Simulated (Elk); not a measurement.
# NaF (Villiaumite): convergence and level of theory in optics

Aim: to see which settings the spectrum of NaF (Villiaumite) depends on, and what each costs.

Program: Elk 11.2.3 (patched build). Level of theory: DFT, PBE, all-electron APW+lo, Dirac cores, scalar-relativistic bands, independent-particle optical response without local fields. Results are calculated unless marked as measured.

## 1. The starting structure

It takes space group Fm-3m (No. 225, cubic). The conventional cell has a = 4.640 Å, b = 4.640 Å, c = 4.640 Å, α = 90.00°, β = 90.00°, γ = 90.00°. Nearest to Na lie 6 F at 2.32 Å. F has 6 Na at 2.32 Å nearest. Farther neighbours and most contacts between anions are not listed.

## 2. Ground state

First the ground state: is it a metal or has it a gap?

This step: DFT, PBE, all-electron APW+lo, Dirac cores, scalar-relativistic bands, ground state (Elk 11.2.3 (patched build)).

elk.in

```
tasks
  0
  120

xctype
  20

nempty
  14

lorbcnd
  .true.

rgkmax
  7.0

swidth
  0.0018375

maxscl
  100

epsengy
  1e-05

sppath
  './'

avec
  0.000000000000 4.384164609132 4.384164609132
  4.384164609132 0.000000000000 4.384164609132
  4.384164609132 4.384164609132 0.000000000000

atoms
  2
  'Na.in'
  1
  0.000000000000 0.000000000000 0.000000000000   0.000 0.000 0.000
  'F.in'
  1
  0.500000000000 0.500000000000 0.500000000000   0.000 0.000 0.000

ngridk
  13 13 13
```

Launch:

```bash
> OMP_NUM_THREADS=4 elk
```

Numbers of over 12 decimals in the logs are rounded to 6 here.

Log:

```text
┌─────────────────────────┐
│ Elk code version 11.2.3 │
└─────────────────────────┘

All units are atomic (Hartree, Bohr, etc.)

┌─────────────────────────────────────────────────┐
│ Ground-state run starting from atomic densities │
└─────────────────────────────────────────────────┘

Lattice vectors :
   0.000000000       4.384164609       4.384164609
   4.384164609       0.000000000       4.384164609
   4.384164609       4.384164609       0.000000000

Reciprocal lattice vectors :
 -0.7165772579      0.7165772579      0.7165772579
[...]
Charges :
 core                        :    4.000000000
 valence                     :    16.00000000
 interstitial                :   0.8739992724
 muffin-tins (core leakage)
  species : 1 (Na)
   atom 1                    :    10.09059517     ( -0.9715865623E-07)
  species : 2 (F)
   atom 1                    :    9.035405558     ( -0.2954229830E-06)
 total in muffin-tins        :    19.12600073
 total calculated charge     :    19.99998025
 total charge                :    20.00000000
 error                       :   0.1974984831E-04

┌──────────────────────────────┐
│ Self-consistent loop stopped │
└──────────────────────────────┘

Wrote STATE.OUT
[key lines of the parts left out:]
total energy                :     -262.44220497183
```

Run time: 8.4 s. Hardware: 4 threads of Arm Neoverse V1, shared host; peak memory 0.07 GiB.

Numbers from this step:

* total energy: -262.4 Ha
* Fermi energy: -1.612 eV
* DOS at the Fermi level: 2.00e-9 states/eV/cell
* gap on the k-mesh: 6.288 eV
* direct gap on the mesh: 6.288 eV

There is a gap, 6.29 eV on this mesh (points off the mesh can give less), so no carriers' term is needed.

## 3. Independent particles

With the density converged, the vertical transitions are summed over the zone.

This step: DFT, PBE, all-electron APW+lo, Dirac cores, scalar-relativistic bands, independent-particle optical response without local fields (Elk 11.2.3 (patched build)).

Changes to elk.in since step 2:

```diff
@@ -1,4 +1,6 @@
 tasks
-  0
-  120
+  121
+
+optcomp
+  1 1
 
@@ -17,9 +19,7 @@
 swidth
-  0.0018375
+  0.0073499
 
-maxscl
-  100
-
-epsengy
-  1e-05
+wplot
+  400 100 0
+  0.0 0.80849
```

Launch:

```bash
> OMP_NUM_THREADS=4 elk
```

Log:

```text
┌─────────────────────────────────┐
│ Elk code version 11.2.3 started │
└─────────────────────────────────┘

Info(readinput): the functional depends on the density's gradient
 muffin-tin radial points multiplied by    2.00000
 (not where nrmtscf is given)

┌────────────────────┐
│ Current task : 121 │
└────────────────────┘

Info(dielectric):
 dielectric tensor written to EPSILON_ij.OUT
 optical conductivity written to SIGMA_ij.OUT
 for components
  i = 1, j = 1

┌──────────────────┐
│ Elk code stopped │
└──────────────────┘
```

Wall time 2.5 s (4 threads); peak memory 0.03 GiB.

Numbers from this step:

```
electronic dielectric constant ε∞, mean over x, y and z (by symmetry where fewer were run) : 1.855
main peak of Im epsilon, first axis                                                        : 13.91 eV
```

Values under the direct gap are tails of Lorentzian lines. Im ε, E ∥ x against photon energy; read off at these points:

photon energy (eV), Im ε, E ∥ x and a bar:
```
     0.00       0.00 
     0.50       0.00 
     1.00       0.00 
     1.50       0.00 
     2.00       0.00 
     2.50       0.01 
     3.00       0.01 
     3.50       0.01 
     4.00       0.01 
     4.50       0.02 
     5.00       0.02 
     5.50       0.04 #
     6.00       0.08 #
     6.50       0.30 #####
     7.00       0.50 ########
     7.50       0.59 ##########
     8.00       0.64 ###########
     8.50       0.80 #############
     9.00       0.67 ###########
     9.50       0.88 ###############
    10.00       0.76 #############
    10.50       0.98 ################
    11.00       0.94 ################
    11.22       1.08 ##################
    11.50       1.01 #################
    12.00       0.87 ##############
    12.50       0.75 ############
    13.00       0.76 #############
    13.50       1.13 ###################
    13.92       1.81 ##############################
    14.00       1.76 #############################
    14.50       1.19 ####################
    15.00       0.92 ###############
    15.50       0.87 ##############
    16.00       0.81 #############
    16.50       0.83 ##############
    17.00       0.74 ############
    17.50       0.69 ###########
    18.00       0.73 ############
    18.50       0.69 ###########
    19.00       0.83 ##############
    19.50       1.04 #################
    19.91       1.13 ###################
    20.00       1.11 ##################
    20.50       0.96 ################
    21.00       0.54 #########
    21.50       0.48 ########
```

## 4. RPA with local fields

Local fields let the induced charge screen the field inside the cell, which as a rule lowers ε, most along directions where the density is uneven.

This step: DFT, PBE, all-electron APW+lo, Dirac cores, scalar-relativistic bands, RPA, optical limit (Elk 11.2.3 (patched build)).

Changes to elk.in since step 3:

```diff
@@ -1,3 +1,9 @@
 tasks
-  121
+  320
+
+fxctype
+  1
+
+gmaxrf
+  2.2
```

Launch:

```bash
> OMP_NUM_THREADS=4 elk
```

Log:

```text
┌─────────────────────────────────┐
│ Elk code version 11.2.3 started │
└─────────────────────────────────┘

Info(readinput): the functional depends on the density's gradient
 muffin-tin radial points multiplied by    2.00000
 (not where nrmtscf is given)

┌────────────────────┐
│ Current task : 320 │
└────────────────────┘

Info(tddftlr):
 Dielectric tensor written to EPSILON_TDDFT_ij.OUT
 Inverse written to EPSINV_TDDFT_ij.OUT
 Macroscopic part written to EPSM_TDDFT_ij.OUT
 for components
  i = 1, j = 1

 Faraday angle parameters Δδ and Δβ written to FARADAY.OUT
 MOKE Kerr angle written to KERR_TDDFT.OUT
 Magnetic linear dichroism (MLD) spectrum written to MLD.OUT

 Note that the q-vector is zero and therefore the head of the
 tensor is a 3 × 3 matrix and the wings are 3 × ngrf matrices

┌──────────────────┐
│ Elk code stopped │
└──────────────────┘
```

It took 2.4 min on 4 threads; peak memory 0.05 GiB; 9.5 min of CPU time.

This step gave:

* electronic dielectric constant ε∞, mean over x, y and z (by symmetry where fewer were run): 1.787
* main peak of Im epsilon, first axis: 13.98 eV

The runs together. Im ε against photon energy; read off at these points:

| photon energy (eV) | base run | RPA with local fields |
| --- | --- | --- |
| 0.00 | 0 | - |
| 0.50 | 0.00108 | 0.00101 |
| 1.00 | 0.00220 | 0.00206 |
| 1.50 | 0.00340 | 0.00318 |
| 2.00 | 0.00473 | 0.00442 |
| 2.50 | 0.00626 | 0.00586 |
| 3.00 | 0.00810 | 0.00759 |
| 3.50 | 0.0104 | 0.00976 |
| 4.00 | 0.0134 | 0.0127 |
| 4.50 | 0.0178 | 0.0168 |
| 5.00 | 0.0247 | 0.0235 |
| 5.50 | 0.0380 | 0.0364 |
| 6.00 | 0.0778 | 0.0751 |
| 6.50 | 0.301 | 0.293 |
| 7.00 | 0.504 | 0.491 |
| 7.50 | 0.585 | 0.568 |
| 8.00 | 0.639 | 0.620 |
| 8.50 | 0.796 | 0.767 |
| 9.00 | 0.673 | 0.647 |
| 9.50 | 0.879 | 0.839 |
| 10.00 | 0.760 | 0.718 |
| 10.50 | 0.975 | 0.913 |
| 11.00 | 0.938 | 0.867 |
| 11.22 | 1.08 | 1.00 |
| 11.50 | 1.01 | 0.938 |
| 12.00 | 0.870 | 0.792 |
| 12.50 | 0.753 | 0.663 |
| 13.00 | 0.757 | 0.625 |
| 13.50 | 1.13 | 0.853 |
| 13.92 | 1.81 | 1.46 |
| 14.00 | 1.76 | 1.47 |
| 14.50 | 1.19 | 1.09 |
| 15.00 | 0.917 | 0.837 |
| 15.50 | 0.871 | 0.769 |
| 16.00 | 0.808 | 0.690 |
| 16.50 | 0.831 | 0.714 |
| 17.00 | 0.741 | 0.625 |
| 17.50 | 0.686 | 0.579 |
| 18.00 | 0.734 | 0.616 |
| 18.50 | 0.695 | 0.564 |
| 19.00 | 0.835 | 0.672 |
| 19.50 | 1.04 | 0.809 |
| 19.91 | 1.13 | 0.947 |
| 20.00 | 1.11 | 0.956 |
| 20.41 | 1.04 | 1.02 |
| 20.50 | 0.964 | 0.985 |
| 21.00 | 0.543 | 0.588 |
| 21.50 | 0.483 | 0.490 |

ε∞ goes from 1.85 to 1.79 and the main peak goes from 13.9 to 14.0 eV, at 14 times the base run's time with the bands' step included (this step alone took 2.4 min, against 2.5 s).

## 5. ALDA kernel

ALDA on top of RPA lets exchange and correlation respond too.

This step: DFT, PBE, all-electron APW+lo, Dirac cores, scalar-relativistic bands, linear-response TDDFT with the ALDA kernel, optical limit (Elk 11.2.3 (patched build)).

Changes to elk.in since step 4:

```diff
@@ -4,3 +4,3 @@
 fxctype
-  1
+  3
```

Launch:

```bash
> OMP_NUM_THREADS=4 elk
```

Log:

```text
┌─────────────────────────────────┐
│ Elk code version 11.2.3 started │
└─────────────────────────────────┘

Info(readinput): the functional depends on the density's gradient
 muffin-tin radial points multiplied by    2.00000
 (not where nrmtscf is given)

┌────────────────────┐
│ Current task : 320 │
└────────────────────┘

Info(tddftlr):
 Dielectric tensor written to EPSILON_TDDFT_ij.OUT
 Inverse written to EPSINV_TDDFT_ij.OUT
 Macroscopic part written to EPSM_TDDFT_ij.OUT
 for components
  i = 1, j = 1

 Faraday angle parameters Δδ and Δβ written to FARADAY.OUT
 MOKE Kerr angle written to KERR_TDDFT.OUT
 Magnetic linear dichroism (MLD) spectrum written to MLD.OUT

 Note that the q-vector is zero and therefore the head of the
 tensor is a 3 × 3 matrix and the wings are 3 × ngrf matrices

┌──────────────────┐
│ Elk code stopped │
└──────────────────┘
```

Run time: 2.5 min. Hardware: 4 threads; peak memory 0.05 GiB; 9.7 min of CPU time.

Numbers from this step:

- electronic dielectric constant ε∞, mean over x, y and z (by symmetry where fewer were run): 1.824
- main peak of Im epsilon, first axis: 13.92 eV

The runs together. Table of Im ε by photon energy; read off at these points:

| photon energy (eV) | RPA with local fields | ALDA kernel |
| --- | --- | --- |
| 0.50 | 0.00101 | 0.00107 |
| 1.00 | 0.00206 | 0.00219 |
| 1.50 | 0.00318 | 0.00338 |
| 2.00 | 0.00442 | 0.00471 |
| 2.50 | 0.00586 | 0.00624 |
| 3.00 | 0.00759 | 0.00808 |
| 3.50 | 0.00976 | 0.0104 |
| 4.00 | 0.0127 | 0.0135 |
| 4.50 | 0.0168 | 0.0180 |
| 5.00 | 0.0235 | 0.0251 |
| 5.50 | 0.0364 | 0.0390 |
| 6.00 | 0.0751 | 0.0807 |
| 6.50 | 0.293 | 0.316 |
| 7.00 | 0.491 | 0.530 |
| 7.50 | 0.568 | 0.616 |
| 8.00 | 0.620 | 0.667 |
| 8.50 | 0.767 | 0.827 |
| 9.00 | 0.647 | 0.691 |
| 9.50 | 0.839 | 0.895 |
| 10.00 | 0.718 | 0.768 |
| 10.50 | 0.913 | 0.970 |
| 11.00 | 0.867 | 0.917 |
| 11.22 | 1.00 | 1.04 |
| 11.50 | 0.938 | 0.949 |
| 12.00 | 0.792 | 0.807 |
| 12.50 | 0.663 | 0.688 |
| 13.00 | 0.625 | 0.678 |
| 13.50 | 0.853 | 0.983 |
| 13.92 | 1.46 | 1.58 |
| 14.00 | 1.47 | 1.54 |
| 14.50 | 1.09 | 1.06 |
| 15.00 | 0.837 | 0.817 |
| 15.50 | 0.769 | 0.781 |
| 16.00 | 0.690 | 0.734 |
| 16.50 | 0.714 | 0.770 |
| 17.00 | 0.625 | 0.679 |
| 17.50 | 0.579 | 0.626 |
| 18.00 | 0.616 | 0.664 |
| 18.50 | 0.564 | 0.614 |
| 19.00 | 0.672 | 0.733 |
| 19.50 | 0.809 | 0.901 |
| 20.00 | 0.956 | 1.02 |
| 20.35 | 1.02 | 1.05 |
| 20.41 | 1.02 | 1.04 |
| 20.50 | 0.985 | 0.983 |
| 21.00 | 0.588 | 0.566 |
| 21.50 | 0.490 | 0.485 |

Against “RPA with local fields”: ε∞ goes from 1.79 to 1.82 and the main peak goes from 14.0 to 13.9 eV, at about the same cost with the bands' step included (this step alone took 2.5 min, against 2.4 min).

## 6. The ladder

Times include the step that made the bands; memory is that of the last step alone.

Times are for 4 threads of Arm Neoverse V1, shared host. Results by setting:

| no. | run | electronic dielectric constant ε∞, mean over x, y and z (by symmetry where fewer were run) | main peak of Im epsilon, first axis (eV) | time | memory (GiB) |
| --- | --- | --- | --- | --- | --- |
| 1 | independent particles | 1.855 | 13.91 | 11 s | 0.03 |
| 2 | RPA with local fields | 1.787 | 13.98 | 2.6 min | 0.05 |
| 3 | ALDA kernel | 1.824 | 13.92 | 2.7 min | 0.05 |

## 7. Outcome

| Property | Result |
| --- | --- |
| electronic dielectric constant ε∞, mean over x, y and z (by symmetry where fewer were run) (independent particles) | 1.85 |
| main peak of Im epsilon, first axis | 13.9 eV |

ε∞ moves most in “RPA with local fields” (-4 %) and “ALDA kernel, local fields included” (-2 %). On the mesh the gap is 6.29 eV and the least direct gap 6.29 eV. Across the runs of step 6 the electronic dielectric constant ε∞, mean over x, y and z (by symmetry where fewer were run) runs from 1.79 (RPA with local fields) to 1.85 (independent particles), while the wall time spans a factor of 15. In the base spectrum excitons and phonon-assisted transitions are missing, and so are local fields; PBE gaps are as a rule too small, which pulls the onset down and ε∞ up. The sum runs over mesh points, so small or evenly spaced maxima can still be ripples of the mesh.

[Machine, clock and banner lines and Python warnings are left out of the logs.]

[Logs are printed without paths, hosts, clocks, repeated set-up lines and the standing remarks that a program may print on its own settings, such as how far it seeks lower states.]

[Hosts, paths, dates, database ids (printed as entryN), source tags and the programs' standing remarks are cut or masked in the printed files.]
